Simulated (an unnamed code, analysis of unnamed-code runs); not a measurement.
# Migration in GeP2O7 (P-1): V_O hop (2.5 Å), charge 0, part 2 of 5

How high is the barrier when O changes place in GeP2O7 (P-1)? The case: V_O hop (2.5 Å), charge 0, in a cell of 40 host atoms with 1 O taken out.

unnamed code; plane-wave PAW DFT, PBEsol; nudged elastic band between two relaxed defect structures.

So far. Step 2 (Relaxation of the start point, charge 0): Among the atoms that came to bonding distance: P6–P9 2.44 Å (from 2.86).

### Step 3. Relaxation of the end point, charge 0

Level of this step: plane-wave PAW DFT, PBEsol; relaxation of all atoms of a defect supercell (unnamed code).

The end point is relaxed in the same cell and settings, so that the two energies compare.

Contents of q0.end/input.yaml:

```yaml
crystal:
  lattice:
    - [2.89999916, 6.53141013, -0.00181959]
    - [-6.46768047, 6.52599555, -0.00755786]
    - [-0.38725119, -0.32745987, 7.77378942]
  atoms:
    - { symbol: Ge, position: [0.0, 0.5, 0.5] }
    - { symbol: Ge, position: [0.5, 0.0, 0.5] }
[... 3 atom lines left out ...]
    - { symbol: P, position: [0.57080747, 0.68308716, 0.31068651] }
[... 1 atom line left out ...]
    - { symbol: P, position: [0.92919253, 0.81691284, 0.68931349] }
    - { symbol: P, position: [0.17035596, 0.6907702, 0.23712347] }
[... 3 atom lines left out ...]
    - { symbol: O, position: [0.0706843, 0.86517352, 0.19358767] }
    - { symbol: O, position: [0.5706843, 0.36517352, 0.19358767] }
[... 4 atom lines left out ...]
    - { symbol: O, position: [0.27562551, 0.42987159, 0.56058286] }
[... 2 atom lines left out ...]
    - { symbol: O, position: [0.13553478, 0.83188212, 0.63589949] }
[... 2 atom lines left out ...]
    - { symbol: O, position: [0.9488472, 0.6464512, 0.67606488] }
    - { symbol: O, position: [0.0511528, 0.3535488, 0.32393512] }
[... 3 atom lines left out ...]
    - { symbol: O, position: [0.364103, 0.669119, 0.362452] }
[... 7 atom lines left out ...]
    - { symbol: O, position: [0.23987664, 0.5919157, 0.07948163] }
    - { symbol: O, position: [0.73987664, 0.0919157, 0.07948163] }
basis:
  ecutwfc: 420
  xc_grid: 2
hamiltonian:
  xc: pbesol
kpoints:
  mp_grid: { grid: [1, 1, 1] }
scf:
  occupations: { method: fixed }
  max_iter: 100
output:
  forces: true
relax:
  f_tol: 0.02
  max_steps: 70
  random_displacement: { amplitude: 0.03, seed: 1057 }
```

The run is started by

```sh
> dft run input.yaml --threads 4 --pin off --max-ram 7536MiB --backend cpu --events-out ev --progress --plain --runs-dir out
```

Numbers of over 12 decimals in the logs are rounded to 6 here.

The log of the run:

```text
[...]
Crystal: 39 atoms, lattice volume = 475.514 Å³
Basis set: ecut = 420 eV, 9261 PW (Γ), exchange–correlation on 96×128×108 points (8 copies of the dense FFT grid, shifted against one another)
Bands: 168, of which v1, the nominal top of the filled ones, is band 129 counted from 1 (128 counted from 0)
Symmetry: 1 space group operations
k-points: 1
[...]
SCF iter   1: F=—  HF=-38086.274485 eV  |F-HF|=—  |Δ(HF+E_count)|=         —  Δρ=1.27e-2  dr2=6.85e-1  ethr=1.77e-3  ⟨swp⟩=6.0  Hψ=609  notcnv=0  defer=36
[...]
SCF iter   7: F=-38086.087511 eV  HF=-38086.087509 eV  |F-HF|=1.98e-6  |Δ(HF+E_count)|=   8.58e-6  Δρ=2.69e-5  dr2=3.91e-6  ethr=3.88e-9  ⟨swp⟩=5.0  Hψ=533  notcnv=0
SCF 1 converged in 7 iterations: F = -38086.087511 eV  dr2 = 3.91e-6
[...]
- { symbol: P, position: [0.558331, 0.689644, 0.306645] }
    - { symbol: P, position: [0.438197, 0.314548, 0.686882] }
    - { symbol: P, position: [0.932796, 0.821942, 0.680482] }
    - { symbol: P, position: [0.161153, 0.669290, 0.252384] }
    - { symbol: P, position: [0.672448, 0.189948, 0.238720] }
    - { symbol: P, position: [0.327499, 0.812745, 0.764044] }
    - { symbol: P, position: [0.833234, 0.315958, 0.764803] }
    - { symbol: O, position: [0.055113, 0.844241, 0.195825] }
    - { symbol: O, position: [0.585595, 0.363384, 0.191552] }
    - { symbol: O, position: [0.409086, 0.637626, 0.804663] }
    - { symbol: O, position: [0.932891, 0.143616, 0.817091] }
    - { symbol: O, position: [0.220212, 0.082171, 0.457970] }
    - { symbol: O, position: [0.736408, 0.588682, 0.424957] }
    - { symbol: O, position: [0.285833, 0.419981, 0.550629] }
    - { symbol: O, position: [0.777414, 0.923739, 0.544363] }
[...]
- { symbol: O, position: [0.257642, 0.908707, 0.923957] }
    - { symbol: O, position: [0.754466, 0.421281, 0.916593] }
    - { symbol: O, position: [0.238936, 0.572490, 0.090729] }
    - { symbol: O, position: [0.743159, 0.086927, 0.083830] }
[key lines of the parts left out:]
SCF converged after 6 iterations
Free energy (F): -38087.100545 eV
Fermi energy:    3.911415 eV
```

Elapsed: 12 s, on 4 threads of Arm Neoverse V2, shared host; peak memory 0.54 GiB.

Relaxation path:

| step | energy less that of the first step (eV) | largest force component (eV/Å) |
| --- | --- | --- |
| 1 | 0.0000 | 2.8115 |
| 2 | -0.5443 | 1.8642 |
| 3 | -0.9225 | 0.5694 |
| 4 | -0.9927 | 0.2264 |
| 5 | -1.0096 | 0.0980 |
| 6 | -1.0115 | 0.0650 |
| 7 | -1.0128 | 0.0269 |
| 8 | -1.0130 | 0.0115 |

The atoms that moved most (Å, from the sites as typed, ahead of the random displacement, the mean shift of all atoms taken out):

| atom | dx | dy | dz | length |
| --- | --- | --- | --- | --- |
| P9 | 0.108 | -0.207 | 0.119 | 0.262 |
| O13 | 0.091 | -0.241 | 0.018 | 0.258 |
| O18 | -0.078 | 0.203 | -0.113 | 0.245 |
| O38 | 0.120 | -0.138 | 0.088 | 0.203 |
| O27 | -0.148 | -0.128 | -0.025 | 0.197 |
| O25 | 0.065 | 0.162 | -0.082 | 0.193 |
| O17 | -0.095 | 0.044 | 0.144 | 0.178 |
| O34 | 0.132 | -0.046 | 0.106 | 0.176 |

Neighbours of O30 at the end:

| atom | distance (Å) |
| --- | --- |
| P6 | 1.603 |
| P9 | 1.675 |
| O18 | 2.475 |
| O35 | 2.541 |
| O27 | 2.558 |
| O38 | 2.563 |
| O13 | 2.592 |
| O19 | 2.828 |
| O22 | 2.880 |

This step gave:

- free energy: -38087.1005 eV
- largest move from the ideal geometry of this structure, a common shift of the far atoms taken out: 0.2802 Å

The relaxation gained 1.013 eV and ended with a largest force component of 0.011 eV/Å. The end lies 0.170 eV below the start.

(Part 2 of 5 ends here.)

[Logs are printed without paths, hosts, clocks, repeated set-up lines and the standing remarks that a program may print on its own settings, such as how far it seeks lower states.]

[Hosts, paths, dates, database ids (printed as entryN), source tags and the programs' standing remarks are cut or masked in the printed files.]
